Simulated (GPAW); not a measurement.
CuI (Cmcm), Cu K edge of atom 3, with 2 Cu at 2.46 Å, 2 I at 2.58 Å and 1 I at 2.59 Å (5-fold, site symmetry m2m). Method: GPAW, LDA, full core hole (charged cell), 8-atom cell with 6.8 Å between holes, 3×3×3 k points, dipole transitions, Gaussian full width 1.55 eV up to 4 eV, rising linearly to 3.5 eV at 25 eV.

```xyz
4
Lattice="3.7332 -3.7111 0.0000 3.7332 3.7111 0.0000 0.0000 0.0000 4.3070" Properties=species:S:1:pos:R:3 pbc="T T T"
I     3.7332    2.0043    1.0767
I     3.7332   -2.0043    3.2302
Cu    3.7332   -0.5905    1.0767
Cu    3.7332    0.5905    3.2302
```

Energy from the lowest empty level; a common scale on which the isotropic spectrum has a mean of 1 over the first 20 eV.

| E (eV) | curve 1 | curve 2 | curve 3 |
| --- | --- | --- | --- |
| -2.00 | 0.00 | 0.00 | 0.00 |
| -1.25 | 0.00 | 0.00 | 0.00 |
| -0.50 | 0.02 | 0.00 | 0.00 |
| 0.25 | 0.20 | 0.04 | 0.04 |
| 1.00 | 1.09 | 0.23 | 0.15 |
| 1.75 | 2.42 | 0.51 | 0.35 |
| 2.50 | 2.46 | 0.70 | 0.62 |
| 3.25 | 1.63 | 1.14 | 1.05 |
| 4.00 | 1.01 | 1.47 | 1.48 |
| 4.75 | 0.70 | 1.05 | 1.48 |
| 5.50 | 0.64 | 0.76 | 1.30 |
| 6.25 | 0.74 | 0.79 | 1.41 |
| 7.00 | 0.97 | 0.91 | 1.47 |
| 7.75 | 1.03 | 1.00 | 1.24 |
| 8.50 | 0.97 | 1.03 | 1.01 |
| 9.25 | 0.98 | 1.14 | 1.00 |
| 10.00 | 0.99 | 1.34 | 1.10 |
| 10.75 | 1.00 | 1.36 | 1.09 |
| 11.50 | 1.04 | 1.19 | 0.95 |
| 12.25 | 1.02 | 1.02 | 0.86 |
| 13.00 | 0.94 | 0.99 | 0.92 |
| 13.75 | 0.88 | 1.02 | 1.02 |
| 14.50 | 0.85 | 1.02 | 1.08 |
| 15.25 | 0.90 | 1.00 | 1.09 |
| 16.00 | 1.00 | 0.98 | 1.07 |
| 16.75 | 1.10 | 0.95 | 1.02 |
| 17.50 | 1.12 | 0.95 | 0.94 |
| 18.25 | 1.06 | 0.95 | 0.85 |
| 19.00 | 0.93 | 0.95 | 0.77 |
| 19.75 | 0.82 | 0.93 | 0.74 |
| 20.50 | 0.82 | 0.96 | 0.78 |
| 21.25 | 0.91 | 1.04 | 0.87 |
| 22.00 | 1.02 | 1.12 | 0.98 |
| 22.75 | 1.08 | 1.12 | 1.03 |
| 23.50 | 1.04 | 1.03 | 1.00 |
| 24.25 | 0.94 | 0.89 | 0.91 |
| 25.00 | 0.82 | 0.78 | 0.82 |
| 25.75 | 0.74 | 0.74 | 0.76 |
| 26.50 | 0.72 | 0.77 | 0.76 |
| 27.25 | 0.76 | 0.84 | 0.81 |
| 28.00 | 0.86 | 0.92 | 0.90 |
| 28.75 | 0.96 | 0.97 | 0.99 |
| 29.50 | 1.03 | 0.97 | 1.04 |
| 30.25 | 1.05 | 0.93 | 1.02 |
| 31.00 | 1.02 | 0.87 | 0.94 |
| 31.75 | 0.98 | 0.82 | 0.84 |

Question: The curves are for the electric vector along different Cartesian axes of the cell as given, averaged over the symmetry-equivalent atoms. Which is which?

Curve 1: along x, main maxima 2.2 eV (2.64), 17.4 eV (1.12) and 22.8 eV (1.08). Curve 2: along z, main maxima 4.0 eV (1.47), 10.4 eV (1.38) and 22.4 eV (1.14). Curve 3: along y, main maxima 4.4 eV (1.54), 6.8 eV (1.49) and 10.4 eV (1.12). A K edge sees empty p states on the absorber. Each direction probes the empty orbitals that point along it. The script folds with a Gaussian, whereas the core hole's own line is a Lorentzian, so the onset is too steep and the first peak too high. The mesh is coarse (0.40 Å⁻¹ between points), so small maxima may be mesh ripples.

Run times and hardware (GPAW, LDA, CuI, cutoff 430 eV), all on 4 MPI ranks of Intel Xeon Platinum 8375C at 2.90GHz (Ice Lake), shared host:

| run | atoms | k-mesh | spectrum's k-mesh | empty bands | core hole | wall time |
| --- | --- | --- | --- | --- | --- | --- |
| SCF | 4 | 5×5×6 | – | – | – | 14 s |
| core-level spectrum | 8 | 3×3×3 | 3×3×3 | 145 | FCH | 53 s |

[Banner, clock and machine lines of the logs are left out without a mark of their own.]

[Logs are printed without paths, hosts, clocks, repeated set-up lines and the standing remarks that a program may print on its own settings, such as how far it seeks lower states.]

[Hosts, paths, dates, database ids (printed as entryN), source tags and the programs' standing remarks are cut or masked in the printed files.]

[Lists of maxima count a maximum above −3 eV only where it reaches 4 % of the highest in the window and stands out from its surroundings by 2 % of it (1.5 % where it reaches 55 %); shoulders and weaker maxima are passed over, and of the rest the first, up to two pre-edge ones and the few strongest are named.]
